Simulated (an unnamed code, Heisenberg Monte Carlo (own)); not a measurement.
## RbVF3: checking a spin model with pencil and paper

The couplings of RbVF3 come from one DFT run. What ordering temperature do they give in mean field, and can the program's values be reproduced by hand?

Method: PBEsol with U = 3.2 eV on V d; plane-wave spin-polarised DFT, collinear, default PAW files, exchange couplings from one run's states, in the unnamed code.

In doubt: couplings from runs with rigid moments are approximate, which bears on exchange couplings and what follows from them.

## (1) The starting structure

Symmetry: Pm-3m, No. 221, cubic system. Conventional cell: a = 4.182 Å, b = 4.182 Å, c = 4.182 Å, α = 90.00°, β = 90.00°, γ = 90.00°. Nearest to Rb lie 12 F at 2.96 Å. V has 6 F at 2.09 Å nearest. Nearest to F lie 2 V at 2.09 Å and 4 Rb at 2.96 Å. Farther neighbours and most contacts between anions are not listed.

## (2) What the run gave

Input file input.yaml:

```yaml
crystal:
  lattice:
    - [8.364, 0.0, 0.0]
    - [4.182, 4.182, 0.0]
    - [4.182, 0.0, 4.182]
  atoms:
    - { symbol: Rb, position: [0.0, 0.0, 0.0] }
    - { symbol: Rb, position: [0.5, 0.0, 0.0] }
    - { symbol: V, position: [0.75, 0.5, 0.5], spin: 2.2 }
    - { symbol: V, position: [0.25, 0.5, 0.5], spin: -2.2 }
    - { symbol: F, position: [0.0, 0.5, 0.0] }
    - { symbol: F, position: [0.5, 0.5, 0.0] }
    - { symbol: F, position: [0.5, 0.5, 0.5] }
    - { symbol: F, position: [0.0, 0.5, 0.5] }
    - { symbol: F, position: [0.0, 0.0, 0.5] }
    - { symbol: F, position: [0.5, 0.0, 0.5] }
magnetization:
  spin_polarized: true
kpoints:
  mp_grid: { grid: [4, 8, 8] }
  band_path:
    path:
      - [0.0, 0.0, 0.0]
      - [0.0, 0.5, 0.0]
      - [0.25, 0.625, 0.25]
      - [0.75, 0.75, 0.375]
      - [0.0, 0.0, 0.0]
      - [0.5, 0.5, 0.5]
      - [0.5, 0.75, 0.25]
    npoints: 11
hamiltonian:
  xc: pbesol
  hubbard:
    sites: [{ species: V, l: d, u_eff: 3.2, starting_ns: occupation_matrices }]
    projectors: ortho-atomic
scf:
  occupations: { method: fermi_dirac, width: 0.1 }
  lower_state_search: "off"
output:
  write_bands: true
  eigenstates:
    nscf_kmesh: { grid: [4, 8, 8] }
    top_band: c86
    exchange_couplings: { magnetic: [{ species: V }] }
checkpoint:
  read: ground.run
```

On the command line:

```console
$ dft run input.yaml --threads 4 --pin off --max-ram 8192MiB --backend cpu --events-out ev --progress --plain --runs-dir out
```

Numbers of over 12 decimals in the logs are rounded to 6 here.

The program printed:

```text
[...]
k-point 1 ↑: bands = [... 39 lower, 3.4317, 7.0524, 7.0848, 7.0848, 10.7815, 11.3526, 11.4655, 12.7447, ... 9 higher]
  k-point 2 ↑: bands = [... 39 lower, 3.4256, 7.0606, 7.1606, 7.1606, 11.3415, 11.3673, 11.7526, 12.7457, ... 9 higher]
  k-point 18 ↓: bands = [... 39 lower, 3.1653, 7.1557, 7.1752, 7.1752, 11.7437, 11.7437, 12.7123, 12.7213, ... 9 higher]
Occupation matrices written to <dir>
[key lines of the parts left out:]
SCF converged after 11 iterations
Magnetization: 0.0000 μB (43.0000 up, 43.0000 down)
Free energy (F): -17014.658285 eV
Fermi energy:    9.155415 eV
```

It took 3.7 min on 4 threads of Arm Neoverse V2, shared host; peak memory 2.1 GiB.

This run about the antiferromagnetic state, at constrained moments, gave the couplings below. The convention is E = −Σ J_ij e_i·e_j over ordered pairs of unit vectors, so every pair counts twice and J > 0 favours parallel moments. The V atoms that carry the moments see the same couplings, so one of them stands for all; s is +1 for neighbours whose moment is parallel in this state and −1 for opposed ones.

```
distance (Å)  neighbours z   s  J (meV)
        4.18             6  -1    -2.79
        5.91            12  +1  0.00392
```

Shells beyond 5.91 Å are left out: from this cut on the running sum stays, over the next shells, within 2.5 % of the sum out to 10.2 Å, so closeness to the program's value is partly built in; the exercise shows the formula.

## (3) Mean-field temperature

In mean field each spin sees h = 2 J₀ m along its own direction, with J₀ = Σ z s J (the 2 comes from counting each pair twice). For classical unit spins m = coth x − 1/x with x = h/k_BT, which is x/3 for small x, so order sets in at k_BT = 2 J₀/3.

| distance (Å) | z × s × J | term (meV) | running J₀ (meV) | 2 J₀/3k_B (K) |
| --- | --- | --- | --- | --- |
| 4.18 | 6 × (-1) × (-2.79) | 16.7 | 16.7 | 130 |
| 5.91 | 12 × (+1) × (0.00392) | 0.0470 | 16.8 | 130 |

With k_B = 0.08617 meV/K: T = 2 × 16.79 / (3 × 0.08617) = 130 K. The program, summing all shells, gives 130 K.

## (4) A check against total energies

The energy of a collinear order is −Σ z s J a spin, with the signs s of that order. Summed by program over every pair out to 10.2 Å, against the free energies of self-consistent runs at a smearing of 0.1 eV (meV a magnetic atom, above «antiferro q=(1/2,1/2,1/2) +−»; q in fractions of the reciprocal vectors of the smallest cell):

| typed order | from the couplings | self-consistent | largest moment (μB) |
| --- | --- | --- | --- |
| antiferro q=(0,1/2,1/2) +− | 11.3 | 10.9 | 2.25 |
| antiferro q=(0,0,1/2) +− | 22.4 | 21.8 | 2.25 |
| ferro + | 33.5 | 32.8 | 2.25 |

## (5) What came out

| Quantity | Value |
| --- | --- |
| J₀ from the table | 16.8 meV |
| mean-field temperature by hand | 130 K |
| mean-field temperature of the program | 130 K |

What this shows: The table gives J₀ = 16.8 meV and a mean-field temperature of 130 K, 0.14 % from the program's value. Summed by distance, the neighbours at 4.18 Å support the order most, with 16.7 meV. The couplings miss the energies of the other orders by up to 3 %; leaving out the last 1 Å of pairs moves the sums by under 0.01 meV. Fluctuations lower the estimate: 86.0 K by Tyablikov, 88.9 K by Monte Carlo (own code), smoothed heat-capacity peak and 97.6 K by its susceptibility peak, against 130 K in mean field.

What this leaves open: In sibling runs with other settings (the kind of rotation and the Hubbard U; 1 of 6 at rigid moments) the mean-field temperature, where this order stays the lowest by its couplings, runs from 95.3 to 270 K. This exercise is set only for crystals whose listed pairs give the program's mean-field value within 4 %, so that agreement is no test of the method. Temperatures are for classical spins of fixed length. The cell is a database entry; whether it is the phase that this substance takes at low temperature was not checked, so the results belong to this structure alone. The program's own search for lower states was off in the run that this rests on.

[Logs and program files are shortened in this print: banners, set-up blocks, solver, clock and traceback lines can be left out without a mark of their own.]

[Logs are printed without paths, hosts, clocks, repeated set-up lines and the standing remarks that a program may print on its own settings, such as how far it seeks lower states.]

[Hosts, paths, dates, database ids (printed as entryN), source tags and the programs' standing remarks are cut or masked in the printed files.]

[Where a cell is said to come from a database of computed structures, the database is the Materials Project.]
